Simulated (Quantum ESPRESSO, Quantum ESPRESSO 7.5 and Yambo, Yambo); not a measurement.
# BaO2 (Cmmm): bands and cutoff in G0W0 with Yambo

Aim: raise bands and screening cutoff together for BaO2 (Cmmm) and follow gap.

Main program and level: Quantum ESPRESSO 7.5 and Yambo 5.3.0; LDA and many-body steps on it, plane waves.

## Step 1: Starting point

The structure is orthorhombic, space group Cmmm (No. 65). The conventional cell has a = 3.875 Å, b = 7.921 Å, c = 3.664 Å, α = 90.00°, β = 90.00°, γ = 90.00°. Nearest to Ba lie 8 O at 2.77 Å. Nearest to O lie 1 O at 1.52 Å and 4 Ba at 2.77 Å. Farther neighbours and most contacts between anions are not listed.

Coordinates:

```cif
data_structure
_symmetry_space_group_name_H-M 'Cmmm'
_symmetry_Int_Tables_number 65
_cell_length_a 3.8754
_cell_length_b 7.9209
_cell_length_c 3.6637
_cell_angle_alpha 90.000
_cell_angle_beta 90.000
_cell_angle_gamma 90.000
_cell_volume 112.47
loop_
_atom_site_label
_atom_site_type_symbol
_atom_site_symmetry_multiplicity
_atom_site_Wyckoff_symbol
_atom_site_fract_x
_atom_site_fract_y
_atom_site_fract_z
_atom_site_occupancy
Ba1 Ba 2 a 0.00000 0.00000 0.00000 1
O1 O 4 j 0.50000 0.09615 0.50000 1
```

The cell and positions are those that the Materials Project relaxed with its own functionals (PBE, PBE+U or r2SCAN), kept fixed. Spin-orbit coupling is left out unless a step names it.

## Step 2: Empty states on the mesh, 4×4×4 mesh, 178 bands

This step: Quantum ESPRESSO 7.5; DFT, LDA, plane waves, norm-conserving pseudopotentials.

The sums over transitions need many empty states on a uniform mesh; this step solves for them.

pw.in

```
&control
  calculation = 'nscf'
  prefix = 'x'
  outdir = 'o'
  pseudo_dir = 'pseudo'
/
&system
  ibrav = 0
  nat = 3
  ntyp = 2
  ecutwfc = 72.0
  nbnd = 178
  force_symmorphic = .true.
/
&electrons
  conv_thr = 1e-9
  electron_maxstep = 80
  diago_full_acc = .true.
  diago_thr_init = 5e-6
/
ATOMIC_SPECIES
  Ba 137.33 Ba.upf
  O 15.999 O.upf
CELL_PARAMETERS angstrom
  1.9377000000 -3.9604690000 0.0000000000
  1.9377000000 3.9604690000 0.0000000000
  0.0000000000 0.0000000000 3.6637400000
ATOMIC_POSITIONS crystal
  Ba 0.0000000000 0.0000000000 0.0000000000
  O 0.4038530000 0.5961470000 0.5000000000
  O 0.5961470000 0.4038530000 0.5000000000
K_POINTS automatic
  4 4 4 0 0 0
```

Run with:

```
$ OMP_NUM_THREADS=1 mpirun -n 4 pw.x -nk 4 -in pw.in > pw.out
```

The program printed:

```text
Program PWSCF v.7.5 starts

     This program is part of the open-source Quantum ESPRESSO suite
     for quantum simulation of materials; please cite
         "P. Giannozzi et al., J. Phys.:Condens. Matter 21 395502 (2009);
         "P. Giannozzi et al., J. Phys.:Condens. Matter 29 465901 (2017);
         "P. Giannozzi et al., J. Chem. Phys. 152 154105 (2020);
     in publications or presentations arising from this work. More details at

     Atomic positions and unit cell read from directory:
     o/x.save/

     Message from routine setup:
[...]
k = 0.0000 0.0000-0.6017 (  3898 PWs)   bands (ev):

[...]
62.9409  63.5129  64.3053  65.2360  65.2909  65.3800  66.2584  66.2675
     [... 11 further rows ...]
   111.7507 112.0810 114.1672 114.3990 117.3265 117.3958 117.5737 117.7709
   118.0122 118.0408

          k = 0.2844 0.1392 0.0000 (  3932 PWs)   bands (ev):

     [... further k-points ...]

     highest occupied, lowest unoccupied level (ev):     6.9555    9.1631

     XML data file, pseudopotentials, collected wavefunctions

=------------------------------------------------------------------------------=
   JOB DONE.
=------------------------------------------------------------------------------=
```

Wall time 33 s (4 MPI ranks of Arm Neoverse V2, shared host); peak memory 0.45 GiB.

This step gave:

- gap: 2.208 eV
- k of the valence top: -0.5, -0.5, -0.5
- k of the conduction bottom: 0, 0, 0
- least direct gap: 2.353 eV
- k points computed: 21
- lowest point of the top converged band, above the valence top: 109.2004 eV

On this mesh the gap is 2.208 eV.

The density comes from a self-consistent run that is not shown.

## Step 3: Conversion and set-up

This step: Yambo 5.3.0; conversion and set-up on LDA, plane waves, norm-conserving pseudopotentials.

The states are converted to the many-body program's format and the q mesh is built.

Run with:

```
$ (cd o/x.save; p2y > p2y.log; mv SAVE ../..); yambo > setup.log
```

The program printed:

```text
 Yambo, version 5.3.0

 [02] CORE Variables Setup
 =========================

  [02.01] Unit cells
  ==================

  Cell kind             :  FC-ORTHOROMBIC (b<a)
  Atoms in the cell     :  Ba  O
  number of Ba atoms    :  1
  number of O  atoms    :  2

  List of atomic masses
  Mass of Ba    :  137.3300
  Mass of O     :  15.99900

  List of atomic coordinates    : [cc]
  Ba1       :  0.000000  0.000000  0.000000  order 1
  O1       :  3.661722  1.439167  3.461733  order 2
  O2       :  3.661722 -1.439167  3.461733  order 3

[...]
rlu = crystal or reduced units; cc = cartesian coordinates; iku = interal k-units

 Q [ 1]         [rlu]:  0.000000  0.000000  0.000000
 Q [ 2]         [rlu]:  0.000000  0.000000  0.250000
 Q [ 3]         [rlu]:  0.000000  0.000000 -0.500000
[...]
Q [ 8]         [rlu]:  0.62783E-16 -0.50000      0.25000
 Q [ 9]         [rlu]:  0.62783E-16 -0.50000     -0.50000
 Q [10]         [rlu]:  0.250000  0.250000  0.000000
     [... 9 further rows ...]
 Q [20]         [rlu]:  0.500000 -0.500000  0.250000
 Q [21]         [rlu]:  0.500000 -0.500000  0.500000

  [03.01] X indexes
  =================

   [03.01.01] Sigma indexes
   ========================

 [06] Game Over & Game summary
```

## Step 4: 31 bands, 61.2 eV

G0W0 replaces the xc potential by the self-energy, built once from these orbitals. Only a window of levels is corrected, while the sums run over the empty bands that the input names.

This step: G0W0 on LDA, plane waves, norm-conserving pseudopotentials.

gw1.in

```
HF_and_locXC
gw0
dyson
ppa
em1d
rim_cut
RandQpts= 1000000
RandGvec= 1 RL
EXXRLvcs= 72 Ry
VXCRLvcs= 288 Ry
Chimod= "HARTREE"
% BndsRnXp
 1 | 31 |
%
NGsBlkXp= 4.5 Ry
% LongDrXp
 1 | 1 | 1 |
%
% GbndRnge
 1 | 31 |
%
DysSolver= "n"
ExtendOut
PPAPntXp= 27.21138 eV
% QPkrange
 21 | 21 | 10 | 13 |
 1 | 1 | 10 | 13 |
%
```

Run with:

```
$ OMP_NUM_THREADS=1 mpirun -n 4 yambo -F gw1.in -J gw1 -C gw1 > gw1.log
```

The program printed:

```text
 Yambo, version 5.3.0

 [02] CORE Variables Setup
 =========================

  [... cell, symmetries and grids as in the set-up ...]

  [02.05] Energies & Occupations
  ==============================

  [X] === General ===
  [X] Electronic Temperature                        :  0.000000  0.000000 [eV K]
  [X] Bosonic    Temperature                        :  0.000000  0.000000 [eV K]
  [X] Finite Temperature mode                       : no
  [X] El. density                                   :  0.39123E+24 [cm-3]
  [X] Fermi Level                                   :  6.955501 [eV]

  [X] === Gaps and Widths ===
  [X] Conduction Band Min                           :  2.207563 [eV]
  [X] Valence Band Max                              :  0.000000 [eV]
  [X] Filled Bands                                  :  11
  [X] Empty Bands                                   :   12  178
  [X] Direct Gap                                    :  2.352642 [eV]
  [X] Direct Gap localized at k                     :  1
  [X] Indirect Gap                                  :  2.207563 [eV]
  [X] Indirect Gap between kpts                     :  21   1
  [X] Last valence band width                       :  1.303748 [eV]
  [X] 1st conduction band width                     :  1.787294 [eV]

 [03] Transferred momenta grid and indexing
 ==========================================

 IBZ Q-points                                      :  21
 BZ  Q-points                                      :   64

 K/Q-points units:
 rlu = crystal or reduced units; cc = cartesian coordinates; iku = interal k-units

 Q [ 1]         [rlu]:  0.000000  0.000000  0.000000
 Q [ 2]         [rlu]:  0.000000  0.000000  0.250000
 Q [ 3]         [rlu]:  0.000000  0.000000 -0.500000
 Q [ 4]         [rlu]: -0.31392E-16  0.25000       0.0000
 Q [ 5]         [rlu]: -0.31392E-16  0.25000      0.25000
 Q [ 6]         [rlu]: -0.31392E-16  0.25000     -0.50000
 Q [ 7]         [rlu]:  0.62783E-16 -0.50000       0.0000
 Q [ 8]         [rlu]:  0.62783E-16 -0.50000      0.25000
 Q [ 9]         [rlu]:  0.62783E-16 -0.50000     -0.50000
 Q [10]         [rlu]:  0.250000  0.250000  0.000000
     [... 9 further rows ...]
 Q [20]         [rlu]:  0.500000 -0.500000  0.250000
 Q [21]         [rlu]:  0.500000 -0.500000  0.500000

 [04] Coloumb potential Random Integration (RIM)
 ===============================================

  [04.01] RIM initialization
  ==========================

  * Diagonal components only detected *

  8 x (sBL volume)        :  0.081708 [a.u.]
  sBZ random points       :  1000000
  Points outside the sBZ  :   7992931
  RL volume               :  0.653665 [a.u.]
  Integrated volume       :  0.654243 [a.u.]

  [04.02] RIM integrals
  =====================

  Gamma point sphere radius             :  0.078712 [a.u.]
  Points outside the sphere             :   799693
  [Int_sBZ(q=0) 1/q^2]*(Vol_sBZ)^(-1/3) =:  7.701057
                                 should be <:  7.795600

  Summary of Coulomb integrals for non-metallic bands |Q|[au] RIM/Bare

  Q [1] 0.100000E-4 0.987872 * Q [16] 0.209882 1.014117
  Q [2] 0.226880 1.080104 * Q [4] 0.238784 1.065053
  Q [17] 0.309071 1.046250 * Q [5] 0.329382 1.054537
  Q [13] 0.380944 1.016938 * Q [19] 0.419763 1.007319
  Q [10] 0.428977 1.025008 * Q [14] 0.443388 1.019315
  Q [3] 0.453760 1.026040 * Q [20] 0.477154 1.011734
  Q [7] 0.477569 1.018119 * Q [11] 0.485280 1.022636
  Q [18] 0.499949 1.020148 * Q [6] 0.512754 1.021293
  Q [8] 0.528722 1.017143 * Q [15] 0.592467 1.013546
  Q [21] 0.618142 1.010835 * Q [12] 0.624436 1.014676
  Q [9] 0.658764 1.012311

 [05] Dipoles
 ============

  [05.01] Setup: observables and procedures
  =========================================

 [06] Dynamic Dielectric Matrix (PPA)
 ====================================

 [WR./gw1//ndb.pp]---------------------------------------------------------------
  Brillouin Zone Q/K grids (IBZ/BZ)                :   21   64   21   64
  RL vectors                                       :   5301 [WF]
[...]
wavefunctions                                    : Slater exchange(X)+Perdew & Wang(C)
  Global Gauge                                     : length
  X matrix size                                    :   63
  X band range                                     :   1  31
  X e/h energy range                               : -1.000000 -1.000000 [eV]
  X Time ordering                                  : R
  X Hxc Kernel                                     : HARTREE
  X Drude frequency                                :  0.000000  0.000000
  X poles                                          :  100.0000 [o/o]
  RL vectors in the sum                            :   5301
  [r,Vnl] included                                 : yes
  Field direction                                  :  0.577350E-5  0.577350E-5  0.577350E-5
  BZ energy Double Grid                            : no
  BZ energy DbGd points                            : 0
  BZ Q point size factor                           : -1.000000
  X Optical Averaged directions                    : none

 [07] Local Exchange-Correlation + Non-Local Fock
 ================================================

 [VXC] Plane waves :  31347
 [EXS] Plane waves :   3923

 QP @ state[ 1 ] K range:  1  1
 QP @ state[ 1 ] b range:  10  13
 QP @ state[ 2 ] K range:  21  21
 QP @ state[ 2 ] b range:  10  13

 [xc] Functional : Slater exchange(X)+Perdew & Wang(C)
 [xc] LIBXC used to calculate xc functional
  PP Number of Atomic Species                      :  2
  NLCC RL compoments                               :  31347
  PP Number of Atomic Species                      :  2
  NLCC RL compoments                               :  31347

 [xc] E_xc :  -10.51390 [Ha]
      E_xc :  -21.02779 [Ry]

  Local XC kind (lXC) : Slater exchange(X)+Perdew & Wang(C)
  Non-Local XC kind (nlXC) : Hartree-Fock

  Corrections @ K [1] :  [eV]
 <10|nlXC|10> = -23.46799  0.23744E-17 <10|lXC|10> = -17.79761 -0.24684E-23
 <11|nlXC|11> = -25.06547  0.14250E-16 <11|lXC|11> = -19.42509 -0.40208E-24
 <12|nlXC|12> = -4.620770  0.27387E-17 <12|lXC|12> = -9.535905 -0.37763E-15
 <13|nlXC|13> = -5.280546 -0.68044E-18 <13|lXC|13> = -10.26605 -0.20680E-23

  Corrections @ K [21] :  [eV]
 <10|nlXC|10> = -23.72461 -0.11450E-16 <10|lXC|10> = -18.20142 -0.47204E-16
 <11|nlXC|11> = -25.37043  0.88578E-17 <11|lXC|11> = -19.71701  0.49538E-25
 <12|nlXC|12> = -8.897261  0.64866E-18 <12|lXC|12> = -14.24977 -0.28323E-15
 <13|nlXC|13> = -9.159652 -0.13648E-17 <13|lXC|13> = -15.65216  0.47204E-15

  [07.01] Hartree-Fock occupations report
  =======================================

  [Hartree-Fock] === General ===
  [Hartree-Fock] Electronic Temperature             :  0.000000  0.000000 [eV K]
  [Hartree-Fock] Bosonic    Temperature             :  0.000000  0.000000 [eV K]
  [Hartree-Fock] Finite Temperature mode            : no
  [Hartree-Fock] El. density                        :  0.39123E+24 [cm-3]
  [Hartree-Fock] Fermi Level                        :  6.955501 [eV]

  [Hartree-Fock] === Gaps and Widths ===
  [Hartree-Fock] Conduction Band Min                :  2.328973 [eV]
  [Hartree-Fock] Valence Band Max                   : -0.110194 [eV]
  [Hartree-Fock] Filled Bands                       :  11
  [Hartree-Fock] Empty Bands                        :   12  178
  [Hartree-Fock] Direct Gap                         :  2.631655 [eV]
  [Hartree-Fock] Direct Gap localized at k          :  19
  [Hartree-Fock] Indirect Gap                       :  2.439168 [eV]
  [Hartree-Fock] Indirect Gap between kpts          :  20  16
  [Hartree-Fock] Last valence band width            :  5.675259 [eV]
  [Hartree-Fock] 1st conduction band width          :  5.481711 [eV]

 [08] Dyson equation: Newton solver
 ==================================

  [08.01] G0W0 (W PPA)
  ====================

  [  GW  ] Bands range     :   1  31
  [GW/PPA] G damping       :  0.100000 [eV]

  QP @ state[ 1 ] K range:  1  1
  QP @ state[ 1 ] b range:  10  13
  QP @ state[ 2 ] K range:  21  21
  QP @ state[ 2 ] b range:  10  13

   Sc/G bands                                       :   1  31
   Sc/G damping                                     :  0.100000 ev
   Sc bands terminator                              : no
   Sx RL components                                 :   3923

   QP @ state[ 1 ] K range                          :  1  1
   QP @ state[ 1 ] b range                          :  10  13
   QP @ state[ 2 ] K range                          :  21  21
   QP @ state[ 2 ] b range                          :  10  13
   GF energies kind                                 : Slater exchange(X)+Perdew & Wang(C)
   GF WF`s kind                                     : Slater exchange(X)+Perdew & Wang(C)
   Xs energies kind                                 : Slater exchange(X)+Perdew & Wang(C)
   Xs WF`s kind                                     : Slater exchange(X)+Perdew & Wang(C)

 [11] Game Over & Game summary
```

This step gave:

- G0W0 gap on the points computed: 4.353 eV
- starting gap on the mesh: 2.208 eV
- k of the valence top: -0.5, -0.5, -0.5
- k of the conduction bottom: 0, 0, 0
- least direct G0W0 gap on the computed points: 4.582 eV
- Z at the valence top: 0.7795
- Z at the conduction bottom: 0.8601

The gap on the mesh goes from 2.21 eV to 4.35 eV, a correction of +2.15 eV.

(Continued in part 2 of 2.)

[Paths, hosts, dates, memory and timing lines, banners, echoed tables and standing remarks are left out of the program output.]

[Logs are printed without paths, hosts, clocks, repeated set-up lines and the standing remarks that a program may print on its own settings, such as how far it seeks lower states.]

[Runs of the session that timed out or met a known fault of the program may be left out.]

[Hosts, paths, dates, database ids (printed as entryN), source tags and the programs' standing remarks are cut or masked in the printed files.]
